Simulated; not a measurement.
# The substitutional impurity I_O in SrO (Fm-3m) at charge 0

How does the lattice of SrO (Fm-3m) respond to I_O at charge 0, and which states lie at the filling edge? The model is a cell of 54 host atoms with 1 O taken out and 1 I put in.

Program: an electronic-structure code. Level of theory: plane-wave PAW DFT, r2SCAN; relaxation and single points of a defect supercell. Results are calculated unless marked as measured.

## (1) Starting point

The cell holds 54 atoms: 27 Sr, 26 O and 1 I. Its edges and angles: a = 10.947 Å, b = 10.947 Å, c = 10.947 Å, α = 60.0°, β = 60.0°, γ = 60.0°. It derives from SrO (space group Fm-3m). Nearest the centre at fractional (0.667, 0.667, 0.333): I52 at 0.00 Å, Sr27 at 2.58 Å, Sr33 at 2.58 Å, Sr31 at 2.58 Å, Sr43 at 2.58 Å, Sr45 at 2.58 Å, Sr49 at 2.58 Å, O46 at 3.65 Å.

Screening for the image-charge correction: ε∞ = 3.86, ε0 = 21.43, computed on the host (DFPT, PBEsol, on the r2SCAN cell), and a cell off the functional's own equilibrium shifts the ionic part.

The cell's shortest repeat is 10.9 Å.

The run is spin-polarised, with the moment locked to 1 μB.

## (2) Geometry, r2SCAN

Each atom starts 0.05 Å or so off its site in a random direction: a symmetric start keeps its symmetry, and would miss off-centre moves and Jahn–Teller distortions. Forces are taken at one point at (¼, ¼, ¼). The electron count is odd, so at least one spin is unpaired; this run locks the moment at 1 μB.

File q0_M1.relax/input.yaml:

```yaml
crystal:
  lattice:
    - [0.0, 7.74040792, 7.74040792]
    - [7.74040792, 0.0, 7.74040792]
    - [7.74040792, 7.74040792, 0.0]
  atoms:
    - { symbol: Sr, position: [0.16666667, 0.16666667, 0.16666667] }
    - { symbol: O, position: [0.0, 0.0, 0.0] }
    - { symbol: Sr, position: [0.16666667, 0.16666667, 0.5] }
    - { symbol: O, position: [0.0, 0.0, 0.33333333] }
    - { symbol: Sr, position: [0.16666667, 0.16666667, 0.83333333] }
    - { symbol: O, position: [0.0, 0.0, 0.66666667] }
    - { symbol: Sr, position: [0.16666667, 0.5, 0.16666667] }
    - { symbol: O, position: [0.0, 0.33333333, 0.0] }
    - { symbol: Sr, position: [0.16666667, 0.5, 0.5] }
    - { symbol: O, position: [0.0, 0.33333333, 0.33333333] }
    - { symbol: Sr, position: [0.16666667, 0.5, 0.83333333] }
    - { symbol: O, position: [0.0, 0.33333333, 0.66666667] }
    - { symbol: Sr, position: [0.16666667, 0.83333333, 0.16666667] }
    - { symbol: O, position: [0.0, 0.66666667, 0.0] }
    - { symbol: Sr, position: [0.16666667, 0.83333333, 0.5] }
    - { symbol: O, position: [0.0, 0.66666667, 0.33333333] }
    - { symbol: Sr, position: [0.16666667, 0.83333333, 0.83333333] }
    - { symbol: O, position: [0.0, 0.66666667, 0.66666667] }
    - { symbol: Sr, position: [0.5, 0.16666667, 0.16666667] }
    - { symbol: O, position: [0.33333333, 0.0, 0.0] }
    - { symbol: Sr, position: [0.5, 0.16666667, 0.5] }
    - { symbol: O, position: [0.33333333, 0.0, 0.33333333] }
    - { symbol: Sr, position: [0.5, 0.16666667, 0.83333333] }
    - { symbol: O, position: [0.33333333, 0.0, 0.66666667] }
    - { symbol: Sr, position: [0.5, 0.5, 0.16666667] }
    - { symbol: O, position: [0.33333333, 0.33333333, 0.0] }
    - { symbol: Sr, position: [0.5, 0.5, 0.5] }
    - { symbol: O, position: [0.33333333, 0.33333333, 0.33333333] }
    - { symbol: Sr, position: [0.5, 0.5, 0.83333333] }
    - { symbol: O, position: [0.33333333, 0.33333333, 0.66666667] }
    - { symbol: Sr, position: [0.5, 0.83333333, 0.16666667] }
    - { symbol: O, position: [0.33333333, 0.66666667, 0.0] }
    - { symbol: Sr, position: [0.5, 0.83333333, 0.5] }
    - { symbol: O, position: [0.33333333, 0.66666667, 0.33333333] }
    - { symbol: Sr, position: [0.5, 0.83333333, 0.83333333] }
    - { symbol: O, position: [0.33333333, 0.66666667, 0.66666667] }
    - { symbol: Sr, position: [0.83333333, 0.16666667, 0.16666667] }
    - { symbol: O, position: [0.66666667, 0.0, 0.0] }
    - { symbol: Sr, position: [0.83333333, 0.16666667, 0.5] }
    - { symbol: O, position: [0.66666667, 0.0, 0.33333333] }
    - { symbol: Sr, position: [0.83333333, 0.16666667, 0.83333333] }
    - { symbol: O, position: [0.66666667, 0.0, 0.66666667] }
    - { symbol: Sr, position: [0.83333333, 0.5, 0.16666667] }
    - { symbol: O, position: [0.66666667, 0.33333333, 0.0] }
    - { symbol: Sr, position: [0.83333333, 0.5, 0.5] }
    - { symbol: O, position: [0.66666667, 0.33333333, 0.33333333] }
    - { symbol: Sr, position: [0.83333333, 0.5, 0.83333333] }
    - { symbol: O, position: [0.66666667, 0.33333333, 0.66666667] }
    - { symbol: Sr, position: [0.83333333, 0.83333333, 0.16666667] }
    - { symbol: O, position: [0.66666667, 0.66666667, 0.0] }
    - { symbol: Sr, position: [0.83333333, 0.83333333, 0.5] }
    - { symbol: I, position: [0.66666667, 0.66666667, 0.33333333] }
    - { symbol: Sr, position: [0.83333333, 0.83333333, 0.83333333] }
    - { symbol: O, position: [0.66666667, 0.66666667, 0.66666667] }
  host:
    repeats: [3, 3, 3]
    atoms:
      - { symbol: Sr, position: [0.5, 0.5, 0.5] }
      - { symbol: O, position: [0.0, 0.0, 0.0] }
basis:
  ecutwfc: 500
  xc_grid: 2
hamiltonian:
  xc: r2scan
  pseudopotentials: { kind: paw, paw: { folder: soft_1 } }
kpoints:
  mp_grid: { grid: [1, 1, 1], shift: [0.25, 0.25, 0.25] }
magnetization:
  spin_polarized: true
  initial_magnetization: 1
  spin_locking: { lock_magnetization: hard }
scf:
  occupations: { method: fixed }
  max_iter: 100
output:
  forces: true
  charged_corrections:
    epsilon: 3.86
    static_epsilon: 21.43
    defect_position: [0.666667, 0.666667, 0.333333]
relax:
  f_tol: 0.02
  max_steps: 80
  random_displacement: { amplitude: 0.05, seed: 5675 }
checkpoint:
  write: "../q0_M1.relax.run"
  compress: false
  write_wavefunctions: true
  write_every: 100000
```

Command:

```console
$ dft run input.yaml --threads 4 --pin off --max-ram 15073MiB --backend cpu --events-out ev --progress --plain --runs-dir out
```

Numbers of over 12 decimals in the logs are rounded to 6 here.

The log of the run:

```text
[... repeated set-up lines and file paths are left out, and long positions are rounded to six places ...]
Warning: This run holds its total moment fixed (magnetization.spin_locking.lock_magnetization: hard) and mixes its density by anderson or broyden (scf.mixing.algorithm, typed or taken by auto). [...]
Engine: dft, x86_64-unknown-linux-gnu
Pseudopotentials: kind: paw
Pseudopotential: Sr, paw, valence charge 10, recommended cutoff 500 eV (meta_gga), soft_1/Sr.paw
Pseudopotential: O, paw, valence charge 6, recommended cutoff 500 eV (meta_gga), soft_1/O.paw
Pseudopotential: I, paw, valence charge 17, recommended cutoff 500 eV (meta_gga), soft_1/I.paw
Functional definition: r2SCAN
  parameter k0 = 0.174
  parameter k1 = 0.065
  parameter a1 = 4.9479
  exchange = r2scan_x(k0 = k0, k1 = k1, a1 = a1)
  correlation = r2scan_c
Crystal: 54 atoms, lattice volume = 927.516 Å³
Basis set: ecut = 500 eV, 23505 PW (Γ), exchange–correlation on 160×160×160 points (8 copies of the dense FFT grid, shifted against one another)
Bands: 276, of which v1, the nominal top of the filled ones, is band 222 counted from 1 (221 counted from 0)
Symmetry: 1 space group operations
k-points: 1
Non-local potential: Sr, projectors of the file, l = 0: 3, l = 1: 2, l = 2: 2
Non-local potential: O, projectors of the file, l = 0: 2, l = 1: 2, l = 2: 1
Non-local potential: I, projectors of the file, l = 0: 2, l = 1: 2, l = 2: 2, l = 3: 1
PAW form: soft (Blöchl's): semilocal exchange-correlation on the pseudo side does not see the compensation charge
PAW frozen core: Sr, regenerated for the run's functional (the file was generated under x = pbe(κ = 0.804, μ = 0.219515), c = pbe(β = 0.066725))
PAW frozen core: O, regenerated for the run's functional (the file was generated under x = pbe(κ = 0.804, μ = 0.219515), c = pbe(β = 0.066725))
PAW frozen core: I, regenerated for the run's functional (the file was generated under x = pbe(κ = 0.804, μ = 0.219515), c = pbe(β = 0.066725))
PAW one-centre angular grid: Sr, 302 points (default); XC on 160 Gauss nodes
PAW one-centre angular grid: O, 302 points (default); XC on 160 Gauss nodes
PAW one-centre angular grid: I, 590 points (default); XC on 160 Gauss nodes
Initial density: superposition of atomic densities (chi_scale 0.1, normalization cell, long waves kept (reshape's long-wave potential 0.03 eV rms))
Starting moments: Σ|m| = 1 μB on 54 of 54 sites
Initial wavefunctions: pseudopotential atomic-orbital guess
Functional: x = r2scan, c = r2scan; τ floored in thin density (d = 2e-4 eV/Å³)
SCF iter   1: F=—  HF=-118379.767158 eV  |F-HF|=—  |Δ(HF+E_count)|=         —  Δρ=3.79e-2 (↑3.79e-2 ↓3.73e-2)  dr2=4.25e1  dr2_τ=5.11e-1  dr2_m=1.64e-2  M=1.000 μB ∫|m|=1.015 μB  β_m=1.20  ethr=3.10e-3  ⟨swp⟩=11.0  Hψ=2774  notcnv=0  defer=104
preconditioner: auto → Resta (q_TF=auto, 2.412 Å⁻¹)  ε∞=3.2  [insulator: Δε(μ)=0.028 eV  Ē_g=15.941 eV  n_scr=228 (ndim 8)  ℏωp=23.7 eV  f_vac=0.000  ε∞_Penn≈3.2]
spin=Collinear: Resta preconditioning applied to the charge; magnetization (m = ρ↑ − ρ↓) channel mixes plain (no charge-response kernel on spin).
SCF iter   2: F=—  HF=-118377.096981 eV  |F-HF|=—  |Δ(HF+E_count)|=    2.67e0  Δρ=1.61e-2 (↑1.61e-2 ↓1.60e-2)  dr2=1.02e1  dr2_τ=1.70e-1  dr2_m=1.46e-3  M=1.000 μB ∫|m|=1.104 μB  β_m=1.20  ethr=3.10e-3  ⟨swp⟩=4.5  Hψ=1206  notcnv=0  defer=104  κ⁻¹=1.0e0(r=1)
SCF iter   3: F=—  HF=-118377.316068 eV  |F-HF|=—  |Δ(HF+E_count)|=   2.19e-1  Δρ=1.02e-2 (↑1.02e-2 ↓1.02e-2)  dr2=4.69e0  dr2_τ=3.47e-2  dr2_m=1.07e-4  M=1.000 μB ∫|m|=1.121 μB  β_m=1.20  ethr=2.30e-3  ⟨swp⟩=3.5  Hψ=630  notcnv=0  defer=105  κ⁻¹=3.9e-2(r=2)
SCF iter   4: F=—  HF=-118378.467138 eV  |F-HF|=—  |Δ(HF+E_count)|=    1.15e0  Δρ=3.55e-3 (↑3.53e-3 ↓3.55e-3)  dr2=5.12e-1  dr2_τ=4.81e-3  dr2_m=1.06e-4  M=1.000 μB ∫|m|=1.122 μB  β_m=1.20  ethr=1.06e-3  ⟨swp⟩=5.0  Hψ=1149  notcnv=0  defer=104  κ⁻¹=7.8e-3(r=3)
SCF iter   5: F=—  HF=-118378.561311 eV  |F-HF|=—  |Δ(HF+E_count)|=   9.42e-2  Δρ=2.06e-3 (↑2.06e-3 ↓2.05e-3)  dr2=1.24e-1  dr2_τ=1.63e-3  dr2_m=2.26e-5  M=1.000 μB ∫|m|=1.124 μB  β_m=1.20  ethr=1.16e-4  ⟨swp⟩=2.5  Hψ=734  notcnv=0  defer=105  κ⁻¹=1.1e-3(r=4)
SCF iter   6: F=—  HF=-118378.592093 eV  |F-HF|=—  |Δ(HF+E_count)|=   3.08e-2  Δρ=5.51e-4 (↑5.51e-4 ↓5.23e-4)  dr2=7.36e-3  dr2_τ=1.88e-4  dr2_m=3.92e-5  M=1.000 μB ∫|m|=1.120 μB  β_m=1.20  ethr=2.80e-5  ⟨swp⟩=6.0  Hψ=1079  notcnv=0  defer=105  κ⁻¹=9.3e-5(r=5)
SCF iter   7: F=—  HF=-118378.596758 eV  |F-HF|=—  |Δ(HF+E_count)|=   4.66e-3  Δρ=2.32e-4 (↑2.17e-4 ↓2.32e-4)  dr2=1.42e-3  dr2_τ=2.86e-5  dr2_m=6.56e-6  M=1.000 μB ∫|m|=1.121 μB  β_m=1.20  ethr=1.66e-6  ⟨swp⟩=3.5  Hψ=1143  notcnv=0  defer=105  κ⁻¹=3.3e-5(r=6)
SCF iter   8: F=—  HF=-118378.597267 eV  |F-HF|=—  |Δ(HF+E_count)|=   5.09e-4  Δρ=1.07e-4 (↑1.06e-4 ↓1.07e-4)  dr2=1.92e-4  dr2_τ=6.89e-6  dr2_m=2.10e-6  M=1.000 μB ∫|m|=1.121 μB  β_m=1.20  ethr=3.20e-7  ⟨swp⟩=2.5  Hψ=983  notcnv=0  defer=105  κ⁻¹=8.3e-6(r=7)
SCF iter   9: F=—  HF=-118378.597458 eV  |F-HF|=—  |Δ(HF+E_count)|=   1.92e-4  Δρ=5.39e-5 (↑5.39e-5 ↓5.08e-5)  dr2=4.94e-5  dr2_τ=1.47e-6  dr2_m=7.63e-7  M=1.000 μB ∫|m|=1.120 μB  β_m=1.20  ethr=4.34e-8  ⟨swp⟩=4.0  Hψ=987  notcnv=0  defer=105  κ⁻¹=7.7e-7(r=8)
SCF iter  10: F=—  HF=-118378.597482 eV  |F-HF|=—  |Δ(HF+E_count)|=   2.37e-5  Δρ=3.66e-5 (↑3.66e-5 ↓3.29e-5)  dr2=3.08e-5  dr2_τ=5.89e-7  dr2_m=2.40e-7  M=1.000 μB ∫|m|=1.120 μB  β_m=1.20  ethr=1.12e-8  ⟨swp⟩=3.5  Hψ=925  notcnv=0  defer=105  κ⁻¹=1.0e-6(r=8)
SCF iter  11: F=—  HF=-118378.597492 eV  |F-HF|=—  |Δ(HF+E_count)|=   9.66e-6  Δρ=2.24e-5 (↑2.24e-5 ↓2.10e-5)  dr2=1.60e-5  dr2_τ=2.04e-7  dr2_m=5.07e-8  M=1.000 μB ∫|m|=1.120 μB  β_m=1.20  ethr=6.95e-9  ⟨swp⟩=4.0  Hψ=1082  notcnv=0  defer=105  κ⁻¹=6.4e-7(r=8)
SCF iter  12: F=—  HF=-118378.597496 eV  |F-HF|=—  |Δ(HF+E_count)|=   4.72e-6  Δρ=6.25e-6 (↑6.25e-6 ↓6.25e-6)  dr2=6.32e-7  dr2_τ=2.38e-8  dr2_m=1.17e-7  M=1.000 μB ∫|m|=1.120 μB  β_m=1.20  ethr=2.26e-9  ⟨swp⟩=6.5  Hψ=1967  notcnv=0  κ⁻¹=1.5e-6(r=8)
SCF iter  13: F=—  HF=-118378.597497 eV  |F-HF|=—  |Δ(HF+E_count)|=   5.99e-7  Δρ=5.22e-6 (↑5.22e-6 ↓3.19e-6)  dr2=6.19e-7  dr2_τ=6.38e-9  dr2_m=5.55e-8  M=1.000 μB ∫|m|=1.120 μB  β_m=1.20  ethr=1.43e-10  ⟨swp⟩=5.0  Hψ=1436  notcnv=0  κ⁻¹=1.8e-6(r=8)
SCF iter  14: F=-118378.597497 eV  HF=-118378.597497 eV  |F-HF|=7.75e-8  |Δ(HF+E_count)|=   2.95e-7  Δρ=2.97e-6 (↑2.97e-6 ↓1.86e-6)  dr2=2.06e-7  dr2_τ=2.22e-9  dr2_m=1.69e-8  M=1.000 μB ∫|m|=1.120 μB  ethr=1.40e-10  ⟨swp⟩=5.0  Hψ=1523  notcnv=0
SCF 1 converged in 14 iterations: F = -118378.597497 eV  dr2 = 2.06e-7
[...]
SCF iter   2: F=—  HF=-118384.984733 eV  |F-HF|=—  |Δ(HF+E_count)|=   2.16e-3  Δρ=1.88e-4 (↑1.88e-4 ↓1.66e-4)  dr2=1.34e-3  dr2_τ=1.32e-5  dr2_m=6.33e-6  M=1.000 μB ∫|m|=1.148 μB  β_m=1.20  ethr=6.80e-7  ⟨swp⟩=2.0  Hψ=1033  notcnv=0  defer=105  κ⁻¹=1.0e0(r=1)
SCF iter   3: F=—  HF=-118384.984544 eV  |F-HF|=—  |Δ(HF+E_count)|=   1.88e-4  Δρ=1.18e-4 (↑1.18e-4 ↓1.12e-4)  dr2=6.20e-4  dr2_τ=3.74e-6  dr2_m=2.79e-7  M=1.000 μB ∫|m|=1.148 μB  β_m=1.20  ethr=3.03e-7  ⟨swp⟩=2.5  Hψ=703  notcnv=0  defer=105  κ⁻¹=3.1e-2(r=2)
SCF iter   4: F=—  HF=-118384.984454 eV  |F-HF|=—  |Δ(HF+E_count)|=   8.97e-5  Δρ=5.26e-5 (↑3.94e-5 ↓5.26e-5)  dr2=9.08e-5  dr2_τ=9.74e-7  dr2_m=1.44e-6  M=1.000 μB ∫|m|=1.148 μB  β_m=1.20  ethr=1.40e-7  ⟨swp⟩=2.0  Hψ=775  notcnv=0  defer=105  κ⁻¹=5.0e-3(r=3)
SCF iter   5: F=—  HF=-118384.986245 eV  |F-HF|=—  |Δ(HF+E_count)|=   1.79e-3  Δρ=2.21e-5 (↑1.74e-5 ↓2.21e-5)  dr2=1.61e-5  dr2_τ=1.67e-7  dr2_m=1.60e-7  M=1.000 μB ∫|m|=1.148 μB  β_m=1.20  ethr=2.05e-8  ⟨swp⟩=2.0  Hψ=828  notcnv=0  defer=100  κ⁻¹=1.1e-3(r=4)
SCF iter   6: F=—  HF=-118384.986246 eV  |F-HF|=—  |Δ(HF+E_count)|=   7.55e-7  Δρ=9.04e-6 (↑9.04e-6 ↓8.40e-6)  dr2=3.03e-6  dr2_τ=3.25e-8  dr2_m=5.15e-8  M=1.000 μB ∫|m|=1.148 μB  β_m=1.20  ethr=3.63e-9  ⟨swp⟩=2.5  Hψ=777  notcnv=0  defer=100  κ⁻¹=2.4e-4(r=5)
SCF iter   7: F=—  HF=-118384.986246 eV  |F-HF|=—  |Δ(HF+E_count)|=   2.73e-7  Δρ=4.57e-6 (↑4.57e-6 ↓4.21e-6)  dr2=6.78e-7  dr2_τ=6.89e-9  dr2_m=4.04e-8  M=1.000 μB ∫|m|=1.148 μB  β_m=1.20  ethr=6.85e-10  ⟨swp⟩=2.5  Hψ=830  notcnv=0  defer=100  κ⁻¹=7.2e-5(r=6)
SCF iter   8: F=—  HF=-118384.986246 eV  |F-HF|=—  |Δ(HF+E_count)|=   3.66e-7  Δρ=2.47e-6 (↑2.47e-6 ↓2.47e-6)  dr2=1.31e-7  dr2_τ=2.91e-9  dr2_m=3.47e-9  M=1.000 μB ∫|m|=1.148 μB  β_m=1.20  ethr=1.53e-10  ⟨swp⟩=3.0  Hψ=892  notcnv=0  defer=100  κ⁻¹=8.8e-6(r=7)
SCF iter   9: F=—  HF=-118384.986246 eV  |F-HF|=—  |Δ(HF+E_count)|=   1.83e-8  Δρ=1.96e-6 (↑1.96e-6 ↓1.74e-6)  dr2=6.21e-8  dr2_τ=1.46e-9  dr2_m=1.86e-9  M=1.000 μB ∫|m|=1.148 μB  β_m=1.20  ethr=2.26e-11  ⟨swp⟩=4.0  Hψ=1805  notcnv=0  κ⁻¹=2.3e-6(r=8)
SCF iter  10: F=-118384.986247 eV  HF=-118384.986247 eV  |F-HF|=1.09e-9  |Δ(HF+E_count)|=   2.79e-8  Δρ=5.55e-7 (↑5.14e-7 ↓5.55e-7)  dr2=6.03e-9  dr2_τ=1.40e-10  dr2_m=3.44e-10  M=1.000 μB ∫|m|=1.148 μB  ethr=1.40e-11  ⟨swp⟩=4.5  Hψ=1519  notcnv=0
SCF 15 converged in 10 iterations: F = -118384.986247 eV  dr2 = 6.03e-9
relax step  15: F+E_penalty+E_count = -118384.98624651 eV  Δ(F+E_penalty+E_count) = -8.978e-4 eV  max|allowed force component| = 1.555e-2 eV/Å  Δτ_max = 0.0037 Å  (10 SCF iters, accepted)
NSCF: frozen V_eff on 1 k-points
the band table was solved once a step of the walk had ended and its energy, with any forces and stress, was formed, with the checks that follow a solve (2952 applications of the Hamiltonian). They found nothing against the state; [...]
iter 1 solved again at ethr=1.39e-12 eV; its pass at ethr=3.10e-3 eV (dr2=6.17e-9 eV) is discarded
SCF iter   1: F=—  HF=-118384.986247 eV  |F-HF|=—  |Δ(HF+E_count)|=         —  Δρ=5.52e-7 (↑5.14e-7 ↓5.52e-7)  dr2=6.04e-9  dr2_τ=1.37e-10  dr2_m=3.36e-10  M=1.000 μB ∫|m|=1.148 μB  β_m=1.20  ethr=1.39e-12  ⟨swp⟩=2.0  Hψ=1930  notcnv=0
SCF iter   2: F=-118384.986247 eV  HF=-118384.986247 eV  |F-HF|=1.73e-9  |Δ(HF+E_count)|=   1.69e-9  Δρ=3.97e-7 (↑3.97e-7 ↓3.58e-7)  dr2=4.13e-9  dr2_τ=5.94e-11  dr2_m=3.92e-11  M=1.000 μB ∫|m|=1.148 μB  ethr=1.36e-12  ⟨swp⟩=2.0  Hψ=1003  notcnv=0
SCF 16 converged in 2 iterations: F = -118384.986247 eV  dr2 = 4.13e-9
NSCF: frozen V_eff on 1 k-points
the band table was solved once a step of the walk had ended and its energy, with any forces and stress, was formed, with the checks that follow a solve (1951 applications of the Hamiltonian). They found nothing against the state; [...]
SCF converged after 2 iterations
Stability not checked: this state was not tested for a lower state beside it, because the mixer in use, unlike msr1, does not test its closes by its own steps (another_mixer; see scf.mixing.algorithm and scf.lower_state_search)
Magnetization: 1.0000 μB (222.0000 up, 221.0000 down)
Absolute magnetization: 1.1419 μB (∫|ρ↑−ρ↓|, with the PAW one-centre terms)
Spin contamination: 0.0004 ħ² per cell (⟨S²⟩ above its minimum at these occupations)
Per-site moments (μB) at R_I (Å): [(0.0093673, 1.053801), (-0.00119092, 0.963194), (0.00936953, 1.053891), [... 51 left out ...]
Free energy (F): -118384.986247 eV
Harris-Foulkes:  -118384.986247 eV  (|F-HF|=1.73e-9)
Internal energy: -118384.986247 eV  (E = F + TS)
E sigma→0 (E₀):  -118384.986247 eV
Fermi energy:    11.936476 (↑ 11.936476, ↓ 7.834997) eV
--- Per-component energies (eV) ---
  E_band       = -2122.500433
  E_kinetic    = 10972.646526
  E_local      = -25330.174157  (includes V_loc(G=0)·N_el)
  E_nonlocal   = 7742.153222
  E_hartree    = 7111.045530
  E_xc         = -6467.299092
  E_vxc        = -7474.688382  (∫ρ·V_xc dr)
  E_paw        = -82305.390437  (= ΣΔE_a)
  E_vpaw       = -2680.724132  (= ΣTr[D̂ρ^β])
  E_aug_tail   = 0.006303  (compensation charges beyond the density's cutoff)
  E_vtau       = 426.189033  (kinetic-family band-sum trace: ∫τ·v_τ [+ j·A + Jᵃ·Aᵃ] dr)
  E_ewald      = -30103.273785
  E_core_change = -4.700356  (= ΣΔE_core)
  E_smearing   = -0.000000  (= −TS)
  E_closure    = 0.000000  (closes the sum)
  Σ components = -118384.986247   (vs F -118384.986247, Δ=0.00e0)
--- Forces (eV/Å), atoms counted from 1 ---
  atom   1  Sr     0.00191902    -0.00654984     0.00414320
  atom   2  O      0.00228835    -0.00157860    -0.00162981
  [... 24 atoms left out ...]
  atom  27  Sr    -0.00504717    -0.00495172     0.01312810
  [... 3 atoms left out ...]
  atom  31  Sr     0.00501564    -0.01384735     0.00066202
  [... 1 atom left out ...]
  atom  33  Sr     0.00235866    -0.00511396     0.00428441
  [... 2 atoms left out ...]
  atom  36  O     -0.00093083     0.00606076    -0.00428271
  [... 6 atoms left out ...]
  atom  43  Sr    -0.00318279     0.00196791    -0.00489029
  [... 1 atom left out ...]
  atom  45  Sr    -0.00147486     0.01242354     0.00259331
  [... 2 atoms left out ...]
  atom  48  O      0.00541521    -0.00547118    -0.00360062
  atom  49  Sr     0.00639442     0.00332391    -0.01543662
  [... 2 atoms left out ...]
  atom  52  I      0.00085546     0.00035691     0.00046259
  [... 1 atom left out ...]
  atom  54  O     -0.00531531    -0.00165408    -0.00587556
  max |Σ_I F_I| component: 6.57e-3 eV/Å
--- Band table (eV) ---
  k-point 0 ↑: bands = ["-37.3720", "-37.3717", "-37.3484", "-37.3450", [... 268 left out ...] "15.8539", "15.9507", "16.1142", "16.1983"]
  k-point 0 ↓: bands = ["-37.3725", "-37.3723", "-37.3487", "-37.3441", [... 268 left out ...] "15.8867", "15.9767", "16.1602", "16.2273"]
--- Relaxed structure (15 steps of the walk, 12 accepted, 0 SCFs on fresh bases) ---
  F+E_penalty+E_count = -118384.98624651 eV   max|allowed force component| = 1.555e-2 eV/Å
  atoms:
    - { symbol: Sr, position: [0.166763, 0.165978, 0.168316] }
    - { symbol: O, position: [0.004287, 0.006234, -0.005271] }
    [... 24 atoms left out ...]
    - { symbol: Sr, position: [0.479419, 0.478300, 0.521826] }
    [... 3 atoms left out ...]
    - { symbol: Sr, position: [0.478272, 0.854657, 0.146402] }
    [... 1 atom left out ...]
    - { symbol: Sr, position: [0.478425, 0.854946, 0.520647] }
    [... 2 atoms left out ...]
    - { symbol: O, position: [0.330866, 0.667030, 0.668870] }
    [... 6 atoms left out ...]
    - { symbol: Sr, position: [0.854585, 0.479947, 0.144961] }
    [... 1 atom left out ...]
    - { symbol: Sr, position: [0.853323, 0.478772, 0.521818] }
    [... 2 atoms left out ...]
    - { symbol: O, position: [0.666814, 0.331933, 0.668065] }
    - { symbol: Sr, position: [0.855033, 0.853832, 0.145022] }
    [... 2 atoms left out ...]
    - { symbol: I, position: [0.666455, 0.666836, 0.333430] }
    [... 1 atom left out ...]
    - { symbol: O, position: [0.666491, 0.667678, 0.668094] }
```

Elapsed: 5.1 min, on 4 threads of Intel Xeon 6975P-C (Granite Rapids), shared host; peak memory 4 GiB; 20 min of CPU time.

(Part 1 of 2 ends here.)

[Logs are printed without paths, hosts, clocks, repeated set-up lines and the standing remarks that a program may print on its own settings, such as how far it seeks lower states.]

[Hosts, paths, dates, database ids (printed as entryN), source tags and the programs' standing remarks are cut or masked in the printed files.]

[A defect's name tells the site on which it was built; relaxed atoms can leave that site.]

[For some hosts the program warned that the k-mesh of the response run may be too coarse for force constants and the static dielectric constant; such warnings are not shown here.]
